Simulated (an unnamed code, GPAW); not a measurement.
# Optical spectrum of KS3Br (model structure), level by level

Settings are changed, step by step, from a base run on KS3Br (model structure). The cell was made here by substitution or stacking, whether or not such a phase is known. It was built so: All I replaced by Br and O replaced by S in the R3m structure of KIO3. The cell is first relaxed with the unnamed code.

Calculated with GPAW 26.7.0; DFT, RPBE, plane-wave PAW (GPAW data sets), scalar-relativistic, RPA, optical limit.

Report form: the programs' logs are mostly left out.

## Step 1: The structure

It takes space group R3m (No. 160, trigonal). The conventional cell has a = 7.375 Å, b = 7.375 Å, c = 9.218 Å, α = 90.00°, β = 90.00°, γ = 120.00°. Nearest to Br lie 3 S at 2.08 Å. K has 12 S at 3.51 to 4.04 Å nearest. Nearest to S lie 1 Br at 2.08 Å and 4 K at 3.51 to 4.04 Å. All I replaced by Br and O replaced by S in the R3m structure of KIO3. Farther neighbours and most contacts between anions are not listed.

## Step 2: Relaxation

The structure was built or cut out here, so it is relaxed before any spectrum is computed.

This step: DFT, RPBE, plane-wave PAW, default files, scalar-relativistic, relaxation (unnamed code).

input.yaml reads:

```yaml
crystal:
  lattice:
    - [3.6875340021, 2.1289987488, 3.07282867]
    - [-3.6875340021, 2.1289987488, 3.07282867]
    - [0.0, -4.2579974975, 3.07282867]
  atoms:
    - { symbol: Br, position: [0.5, 0.5, 0.5] }
    - { symbol: K, position: [0.0093, 0.0093, 0.0093] }
    - { symbol: S, position: [0.1072, 0.5442, 0.5442] }
    - { symbol: S, position: [0.5442, 0.5442, 0.1072] }
    - { symbol: S, position: [0.5442, 0.1072, 0.5442] }
kpoints:
  mp_grid: { grid: [4, 4, 4] }
scf:
  occupations: { method: fermi_dirac, width: 0.05 }
hamiltonian:
  xc: rpbe
output:
  forces: true
  stress: true
relax:
  f_tol: 0.02
  max_steps: 50
  cell: {}
```

The run is started by

```sh
dft run input.yaml --threads 1 --pin off --max-ram 4096MiB --backend cpu --events-out ev --progress --plain --runs-dir out
```

Elapsed: 2 min, on 1 thread of Arm Neoverse V1, shared host; peak memory 0.37 GiB.

Relaxation path (22 of 30):

| step | energy less that of the first step (eV) | largest force component (eV/Å) | pressure (GPa) | volume (Å³) |
| --- | --- | --- | --- | --- |
| 1 | 0.0000 | 2.2282 | 6.74 | 144.74 |
| 2 | -0.6826 | 0.3707 | 1.50 | 154.38 |
| 4 | -0.8845 | 0.0503 | 0.12 | 164.72 |
| 5 | -0.9468 | 0.2463 | 0.21 | 163.44 |
| 7 | -1.0092 | 0.1139 | 0.38 | 165.49 |
| 8 | -1.0130 | 0.0889 | 0.15 | 166.79 |
| 9 | -1.0192 | 0.0857 | -0.09 | 166.73 |
| 11 | -1.0446 | 0.1869 | 0.30 | 159.70 |
| 12 | -1.2652 | 1.4620 | 2.05 | 153.84 |
| 13 | -2.3156 | 1.7559 | 2.19 | 156.31 |
| 15 | -3.1153 | 0.7050 | 0.67 | 176.19 |
| 16 | -3.3552 | 0.2603 | 0.56 | 187.73 |
| 18 | -3.5919 | 0.2120 | -0.19 | 191.57 |
| 19 | -3.6946 | 0.2084 | -0.09 | 191.78 |
| 20 | -3.7908 | 0.1489 | -0.21 | 190.19 |
| 22 | -3.7125 | 1.6899 | 1.50 | 197.37 |
| 23 | -3.8135 | 0.1034 | -0.05 | 191.23 |
| 24 | -3.8292 | 0.1322 | 0.28 | 193.62 |
| 26 | -3.8394 | 0.0038 | -0.01 | 195.79 |
| 27* | -3.8505 | 0.0092 | 0.09 | 195.79 |
| 29 | -3.8522 | 0.0055 | 0.01 | 200.22 |
| 30* | -3.8523 | 0.0055 | 0.01 | 200.22 |

Relaxation steps marked * repeat the geometry before them on a plane-wave basis chosen anew for their cell, so energy and pressure can jump there. Other such steps can lie between the rows shown. Relaxation steps 21, 22 were tried and not accepted.

Forces are held to the 6 operations that the run works with; a distortion that breaks them can't arise in this run.

| cell as run | before | after | change |
| --- | --- | --- | --- |
| a (Å) | 5.251 | 5.864 | +11.7 % |
| b (Å) | 5.251 | 5.864 | +11.7 % |
| c (Å) | 5.251 | 5.864 | +11.7 % |
| α (°) | 89.22 | 85.95 | -3.7 % |
| β (°) | 89.22 | 85.95 | -3.7 % |
| γ (°) | 89.22 | 85.95 | -3.7 % |
| volume (Å³/atom) | 28.95 | 40.04 | +38.3 % |

The atoms that moved most (Å, as changes of fractional coordinates times the final cell):

| atom | dx | dy | dz | length |
| --- | --- | --- | --- | --- |
| Br1 | 0.000 | 0.000 | -1.625 | 1.625 |
| S4 | 0.000 | 1.374 | 0.367 | 1.423 |
| S3 | -1.190 | -0.687 | 0.367 | 1.423 |
| S5 | 1.190 | -0.687 | 0.367 | 1.423 |
| K2 | 0.000 | 0.000 | 0.524 | 0.524 |

The relaxed structure:

```
Br K S
1.0
     3.99741    2.30791    3.61713
    -3.99741    2.30791    3.61713
     0.00000   -4.61581    3.61713
Br K S
1 1 3
Direct
  0.35021 0.35021 0.35021
  0.05755 0.05755 0.05755
  0.94256 0.67729 0.67729
  0.67729 0.67729 0.94256
  0.67729 0.94256 0.67729
```

The relaxation ends with a largest force component of 0.0055 eV/Å and a pressure of 0.01 GPa.

## Step 3: Ground state

First the ground state: is it a metal or has it a gap?

This step: DFT, RPBE, plane-wave PAW (GPAW data sets), scalar-relativistic, ground state (GPAW 26.7.0).

gs.py reads:

```python
from ase import Atoms
from ase.dft.bandgap import bandgap
from gpaw import GPAW, PW, FermiDirac

atoms = Atoms(['Br', 'K', 'S', 'S', 'S'],
              cell=[[3.997409325574, 2.307905350198, 3.617125950989],
                    [-3.997409325574, 2.307905350198, 3.617125950989],
                    [0.000000000000, -4.615810700346, 3.617125951021]],
              scaled_positions=[[0.350209212500, 0.350209212500, 0.350209212500],
                                [0.057551866900, 0.057551866900, 0.057551866900],
                                [0.942558582600, 0.677290169000, 0.677290169000],
                                [0.677290169000, 0.677290169000, 0.942558582600],
                                [0.677290169000, 0.942558582600, 0.677290169000]],
              pbc=[True, True, True])
atoms.calc = GPAW(mode=PW(450), xc='RPBE', kpts={'size': (4, 4, 4), 'gamma': True},
                  occupations=FermiDirac(0.05), maxiter=150, txt='gs.txt')
print('energy (eV)', atoms.get_potential_energy())
print('Fermi level (eV)', atoms.calc.get_fermi_level())
print('valence electrons', atoms.calc.get_number_of_electrons())
print('gap (eV)', bandgap(atoms.calc, output=None)[0])
print('direct gap (eV)', bandgap(atoms.calc, direct=True, output=None)[0])
atoms.calc.write('gs.gpw')
```

The run is started by

```sh
OMP_NUM_THREADS=1 python gs.py
```

Numbers from this step:

```
energy                 : -15.57 eV
Fermi energy           : 0.7527 eV
gap on the k-mesh      : 1.648 eV
direct gap on the mesh : 1.817 eV
electrons              : 34
```

There is a gap, 1.65 eV on this mesh (points off the mesh can give less), so no carriers' term is needed.

## Step 4: Bands for the response

At the fixed density, many empty bands are solved on the mesh of the response, since the spectrum sums over them.

This step: DFT, RPBE, plane-wave PAW (GPAW data sets), scalar-relativistic, bands at fixed density (GPAW 26.7.0).

nscf.py reads:

```python
from ase.dft.bandgap import bandgap
from gpaw import GPAW, FermiDirac

calc = GPAW('gs.gpw').fixed_density(kpts={'size': (6, 6, 6), 'gamma': True}, nbands=86, convergence={'bands': 80},
                                    occupations=FermiDirac(0.001), txt='nscf.txt')
print('gap (eV)', bandgap(calc, output=None)[0])
print('direct gap (eV)', bandgap(calc, direct=True, output=None)[0])
print('top band over the Fermi level (eV)', min(calc.get_eigenvalues(kpt=k)[79] for k in range(len(calc.get_ibz_k_points()))) - calc.get_fermi_level())
calc.write('full.gpw', mode='all')
```

The run is started by

```sh
OMP_NUM_THREADS=1 python nscf.py
```

## Step 5: Dielectric function, RPA

Transitions between filled and empty bands, summed over the zone, give the optical response, so mesh, band count and broadening shape it.

The induced potential is part of this response.

This step: DFT, RPBE, plane-wave PAW (GPAW data sets), scalar-relativistic, RPA, optical limit (GPAW 26.7.0).

df.py reads:

```python
from gpaw.response.df import DielectricFunction

df = DielectricFunction('full.gpw', frequencies={'type': 'nonlinear', 'domega0': 0.03, 'omega2': 8},
                        ecut=50,
                        eta=0.2,
                        nbands=80,
                        txt='df.txt')
for direction in ['x', 'z']:
    df.get_dielectric_function(xc='RPA', direction=direction, filename=f'df_{direction}.csv')
```

The run is started by

```sh
OMP_NUM_THREADS=1 python df.py
```

Numbers from this step:

| Quantity | Value |
| --- | --- |
| electronic dielectric constant ε∞, mean over x, y and z (by symmetry where fewer were run) | 2.912 |
| main peak of Im epsilon, first axis | 2.993 eV |

The Im ε has structure finer than the step of the table below, so its rows give means over 1 eV, whole bins alone (the curve runs from 0 to 19.9 eV). Peaks (eV: height): E ∥ x 3.0: 4.03, 7.4: 1.81, 11.0: 1.86; E ∥ z 3.2: 0.814, 7.6: 1.61, 10.4: 1.28, 16.3: 1.02.

Values under the direct gap are tails of Lorentzian lines. Table of Im ε by photon energy; means over each step:

| photon energy (eV) | E ∥ x | E ∥ z |
| --- | --- | --- |
| 1 | 0.110 | 0.0180 |
| 2 | 0.852 | 0.109 |
| 3 | 3.33 | 0.624 |
| 4 | 0.875 | 0.307 |
| 5 | 0.306 | 0.213 |
| 6 | 0.585 | 0.587 |
| 7 | 1.49 | 1.27 |
| 8 | 1.19 | 1.44 |
| 9 | 1.64 | 1.26 |
| 10 | 1.48 | 1.17 |
| 11 | 1.71 | 1.04 |
| 12 | 1.40 | 0.963 |
| 13 | 1.47 | 0.757 |
| 14 | 1.22 | 0.868 |
| 15 | 0.855 | 0.921 |
| 16 | 0.638 | 0.996 |
| 17 | 0.567 | 0.894 |
| 18 | 0.579 | 0.844 |
| 19 | 0.489 | 0.684 |

## Step 6: Bootstrap kernel with scissors of 1.5 eV

The bootstrap kernel takes its long-range strength from the dielectric function itself, with no typed parameter.

This step: DFT, RPBE, plane-wave PAW (GPAW data sets), scalar-relativistic, linear-response TDDFT with the bootstrap kernel, optical limit (GPAW 26.7.0).

df.py reads:

```python
from gpaw.response.df import DielectricFunction

df = DielectricFunction('full.gpw', frequencies={'type': 'nonlinear', 'domega0': 0.03, 'omega2': 8},
                        ecut=50,
                        eta=0.2,
                        nbands=80,
                        eshift=1.5,
                        txt='df.txt')
for direction in ['x']:
    df.get_dielectric_function(xc='Bootstrap', direction=direction, filename=f'df_{direction}.csv')
```

The run is started by

```sh
OMP_NUM_THREADS=1 python df.py
```

This step gave:

- electronic dielectric constant ε∞ along x: 3.278
- main peak of Im epsilon, first axis: 4.218 eV

The runs together. The Im ε by photon energy; read off at these points:

| photon energy (eV) | base run | bootstrap kernel with scissors of 1.5 eV |
| --- | --- | --- |
| 0.00 | 0 | 0 |
| 0.50 | 0.0361 | 0.0166 |
| 1.00 | 0.0932 | 0.0362 |
| 1.50 | 0.269 | 0.0638 |
| 2.00 | 0.897 | 0.110 |
| 2.50 | 1.54 | 0.213 |
| 3.00 | 4.03 | 0.614 |
| 3.50 | 2.82 | 2.00 |
| 4.00 | 0.552 | 4.25 |
| 4.20 | 0.361 | 6.61 |
| 4.50 | 0.252 | 4.69 |
| 5.00 | 0.277 | 2.06 |
| 5.50 | 0.452 | 0.510 |
| 6.00 | 0.482 | 0.290 |
| 6.50 | 0.999 | 0.366 |
| 7.00 | 1.49 | 0.638 |
| 7.38 | 1.81 | 0.694 |
| 7.50 | 1.64 | 0.757 |
| 8.00 | 1.12 | 1.67 |
| 8.50 | 1.20 | 2.18 |
| 8.77 | 1.72 | 2.38 |
| 8.89 | 1.78 | 2.24 |
| 9.00 | 1.73 | 1.91 |
| 9.50 | 1.68 | 1.39 |
| 10.00 | 1.43 | 1.80 |
| 10.50 | 1.46 | 2.13 |
| 11.00 | 1.86 | 1.93 |
| 11.50 | 1.56 | 1.62 |
| 12.00 | 1.36 | 1.75 |
| 12.50 | 1.34 | 2.01 |
| 13.00 | 1.54 | 1.56 |
| 13.50 | 1.41 | 1.36 |
| 14.00 | 1.24 | 1.40 |
| 14.50 | 1.04 | 1.52 |
| 15.00 | 0.859 | 1.27 |
| 15.50 | 0.677 | 1.10 |
| 16.00 | 0.639 | 0.887 |
| 16.50 | 0.598 | 0.729 |
| 17.00 | 0.551 | 0.596 |
| 17.50 | 0.582 | 0.583 |
| 18.00 | 0.582 | 0.556 |
| 18.50 | 0.569 | 0.520 |
| 19.00 | 0.482 | 0.559 |
| 19.50 | 0.417 | 0.538 |

ε∞ along x goes from 3.27 to 3.28 and the main peak goes from 2.99 to 4.22 eV. Kernel and scissors change together here, so their effects are mixed.

## Step 7: ALDA kernel

ALDA on top of RPA lets exchange and correlation respond too.

This step: DFT, RPBE, plane-wave PAW (GPAW data sets), scalar-relativistic, linear-response TDDFT with the ALDA kernel, optical limit (GPAW 26.7.0).

df.py reads:

```python
from gpaw.response.df import DielectricFunction

df = DielectricFunction('full.gpw', frequencies={'type': 'nonlinear', 'domega0': 0.03, 'omega2': 8},
                        ecut=50,
                        eta=0.2,
                        nbands=80,
                        txt='df.txt')
for direction in ['x']:
    df.get_dielectric_function(xc='ALDA', direction=direction, filename=f'df_{direction}.csv')
```

The run is started by

```sh
OMP_NUM_THREADS=1 python df.py
```

Numbers from this step:

| Property | Result |
| --- | --- |
| electronic dielectric constant ε∞ along x | 3.482 |
| main peak of Im epsilon, first axis | 3.080 eV |

The Im ε has structure finer than the step of the table below, so its rows give means over 1 eV, whole bins alone (the curve runs from 0 to 19.9 eV). Peaks (eV: height): base run 3.0: 4.03, 7.4: 1.81, 11.0: 1.86; ALDA kernel 3.1: 4.30, 7.1: 2.11, 10.9: 2.23.

The runs together. Table of Im ε by photon energy; means over each step:

| photon energy (eV) | base run | ALDA kernel |
| --- | --- | --- |
| 1 | 0.110 | 0.121 |
| 2 | 0.852 | 0.955 |
| 3 | 3.33 | 3.61 |
| 4 | 0.875 | 0.794 |
| 5 | 0.306 | 0.398 |
| 6 | 0.585 | 0.856 |
| 7 | 1.49 | 1.84 |
| 8 | 1.19 | 1.37 |
| 9 | 1.64 | 1.77 |
| 10 | 1.48 | 1.67 |
| 11 | 1.71 | 1.97 |
| 12 | 1.40 | 1.48 |
| 13 | 1.47 | 1.68 |
| 14 | 1.22 | 1.22 |
| 15 | 0.855 | 0.762 |
| 16 | 0.638 | 0.637 |
| 17 | 0.567 | 0.571 |
| 18 | 0.579 | 0.529 |
| 19 | 0.489 | 0.422 |

ε∞ along x goes from 3.27 to 3.48 and the main peak goes from 2.99 to 3.08 eV.

## Step 8: Long-range kernel, α = 0.8 with scissors of 1.5 eV

The long-range kernel −α/q² adds an attraction of electron and hole with one typed parameter; it suits continuum excitons, not bound series.

This step: DFT, RPBE, plane-wave PAW (GPAW data sets), scalar-relativistic, linear-response TDDFT with the long-range kernel, α = 0.8, optical limit (GPAW 26.7.0).

Changes to df.py since step 7:

```diff
@@ -6,4 +6,5 @@
                         nbands=80,
+                        eshift=1.5,
                         txt='df.txt')
 for direction in ['x']:
-    df.get_dielectric_function(xc='ALDA', direction=direction, filename=f'df_{direction}.csv')
+    df.get_dielectric_function(xc='LR0.8', direction=direction, filename=f'df_{direction}.csv')
```

The run is started by

```sh
OMP_NUM_THREADS=1 python df.py
```

Numbers from this step:

| Item | Value |
| --- | --- |
| electronic dielectric constant ε∞ along x | 2.996 |
| main peak of Im epsilon, first axis | 4.338 eV |

The Im ε has structure finer than the step of the table below, so its rows give means over 1 eV, whole bins alone (the curve runs from 0 to 19.9 eV). Peaks (eV: height): base run 3.0: 4.03, 7.4: 1.81, 11.0: 1.86; long-range kernel, α = 0.8 with scissors of 1.5 eV 4.3: 5.20, 8.8: 2.10, 10.3: 2.07.

The runs together. Im ε against photon energy; means over each step:

| photon energy (eV) | base run | long-range kernel, α = 0.8 with scissors of 1.5 eV |
| --- | --- | --- |
| 1 | 0.110 | 0.0289 |
| 2 | 0.852 | 0.0886 |
| 3 | 3.33 | 0.592 |
| 4 | 0.875 | 3.05 |
| 5 | 0.306 | 2.44 |
| 6 | 0.585 | 0.322 |
| 7 | 1.49 | 0.499 |
| 8 | 1.19 | 1.29 |
| 9 | 1.64 | 1.71 |
| 10 | 1.48 | 1.57 |
| 11 | 1.71 | 1.80 |
| 12 | 1.40 | 1.70 |
| 13 | 1.47 | 1.66 |
| 14 | 1.22 | 1.44 |
| 15 | 0.855 | 1.39 |
| 16 | 0.638 | 1.01 |
| 17 | 0.567 | 0.689 |
| 18 | 0.579 | 0.591 |
| 19 | 0.489 | 0.578 |

ε∞ along x goes from 3.27 to 3.00 and the main peak goes from 2.99 to 4.34 eV. Kernel and scissors change together here, so their effects are mixed.

## Step 9: Broadening, 0.02 eV

Only the lines' width or shape changes, not the transitions.

This step: DFT, RPBE, plane-wave PAW (GPAW data sets), scalar-relativistic, RPA, optical limit (GPAW 26.7.0).

df.py reads:

```python
from gpaw.response.df import DielectricFunction

df = DielectricFunction('full.gpw', frequencies={'type': 'nonlinear', 'domega0': 0.03, 'omega2': 8},
                        ecut=50,
                        eta=0.02,
                        nbands=80,
                        txt='df.txt')
for direction in ['x']:
    df.get_dielectric_function(xc='RPA', direction=direction, filename=f'df_{direction}.csv')
```

The run is started by

```sh
OMP_NUM_THREADS=1 python df.py
```

Numbers from this step:

| Item | Value |
| --- | --- |
| electronic dielectric constant ε∞ along x | 3.275 |
| centre of weight of the strongest loss peak in the window | 3.862 eV |

The sum runs over mesh points 0.18 Å⁻¹ apart with no interpolation, so peaks are partly noise of the mesh and static values carry its error.

The Im ε has structure finer than the step of the table below, so its rows give means over 0.5 eV, whole bins alone (the curve runs from 0 to 19.9 eV). Peaks (eV: height): base run 2.98: 4.03, 7.38: 1.81, 11.03: 1.86; broadening, 0.02 eV 1.88: 2.22, 2.82: 6.42, 3.43: 5.75, 7.38: 3.70, 8.83: 2.52, 10.95: 2.29.

The runs together. The Im ε by photon energy; means over each step:

| photon energy (eV) | base run | broadening, 0.02 eV |
| --- | --- | --- |
| 0.5 | 0.0368 | 0.00374 |
| 1.0 | 0.0968 | 0.00997 |
| 1.5 | 0.308 | 0.0474 |
| 2.0 | 0.881 | 0.939 |
| 2.5 | 1.76 | 1.30 |
| 3.0 | 3.83 | 5.32 |
| 3.5 | 2.67 | 3.28 |
| 4.0 | 0.625 | 0.0841 |
| 4.5 | 0.263 | 0.0360 |
| 5.0 | 0.286 | 0.145 |
| 5.5 | 0.436 | 0.399 |
| 6.0 | 0.518 | 0.304 |
| 6.5 | 1.02 | 1.04 |
| 7.0 | 1.50 | 1.60 |
| 7.5 | 1.59 | 1.88 |
| 8.0 | 1.12 | 1.01 |
| 8.5 | 1.26 | 1.11 |
| 9.0 | 1.72 | 1.94 |
| 9.5 | 1.66 | 1.80 |
| 10.0 | 1.45 | 1.41 |
| 10.5 | 1.49 | 1.39 |
| 11.0 | 1.81 | 2.10 |
| 11.5 | 1.59 | 1.61 |
| 12.0 | 1.38 | 1.35 |
| 12.5 | 1.36 | 1.32 |
| 13.0 | 1.52 | 1.66 |
| 13.5 | 1.41 | 1.47 |
| 14.0 | 1.23 | 1.28 |
| 14.5 | 1.04 | 1.04 |
| 15.0 | 0.859 | 0.860 |
| 15.5 | 0.690 | 0.629 |
| 16.0 | 0.639 | 0.626 |
| 16.5 | 0.597 | 0.586 |
| 17.0 | 0.556 | 0.524 |
| 17.5 | 0.579 | 0.589 |
| 18.0 | 0.581 | 0.588 |
| 18.5 | 0.561 | 0.585 |
| 19.0 | 0.485 | 0.477 |
| 19.5 | 0.416 | 0.404 |

ε∞ along x stays at 3.27.

## Step 10: The ladder

The series side by side:

| no. | run | electronic dielectric constant ε∞ along x |
| --- | --- | --- |
| 1 | dielectric function, RPA | 3.268 |
| 2 | bootstrap kernel with scissors of 1.5 eV | 3.278 |
| 3 | ALDA kernel | 3.482 |
| 4 | long-range kernel, α = 0.8 with scissors of 1.5 eV | 2.996 |
| 5 | broadening, 0.02 eV (k not converged) | 3.275 |

## Step 11: Outcome

```yaml
electronic_dielectric_constant_eps_infinity_mean_over_x_y_and_z_by_symmetry_where_fewer_were_run_rpa: 2.91
main_peak_of_im_epsilon_first_axis: 2.99 eV
```

ε∞ moves most in “long-range kernel, α = 0.8 with scissors of 1.5 eV, E ∥ x” (-8 %) and “ALDA kernel, E ∥ x” (+7 %). It changes by under 1 % in “bootstrap kernel with scissors of 1.5 eV, E ∥ x” and “broadening, 0.02 eV, E ∥ x”. On the mesh the gap is 1.65 eV and the least direct gap 1.82 eV, so on this mesh the band edges lie at different points. Across the runs of step 10 the electronic dielectric constant ε∞ along x runs from 3.00 (long-range kernel, α = 0.8 with scissors of 1.5 eV) to 3.48 (ALDA kernel). In the base spectrum excitons and phonon-assisted transitions are missing; RPBE gaps are as a rule too small, which pulls the onset down and ε∞ up. Long-range and bootstrap kernels model the attraction of electron and hole only roughly. The sum runs over mesh points, so small or evenly spaced maxima can still be ripples of the mesh. The cell grew by 38 % in the relaxation, which can come from the guessed start or, where layers or molecules are weakly bound, from the missing dispersion term; a larger cell lowers ε. Besides steps told in other documents, this task had 1 run with a known fault of program or setting; those not told in a step above aren't shown.

[Machine, clock and banner lines and Python warnings are left out of the logs.]

[Logs are printed without paths, hosts, clocks, repeated set-up lines and the standing remarks that a program may print on its own settings, such as how far it seeks lower states.]

[Hosts, paths, dates, database ids (printed as entryN), source tags and the programs' standing remarks are cut or masked in the printed files.]
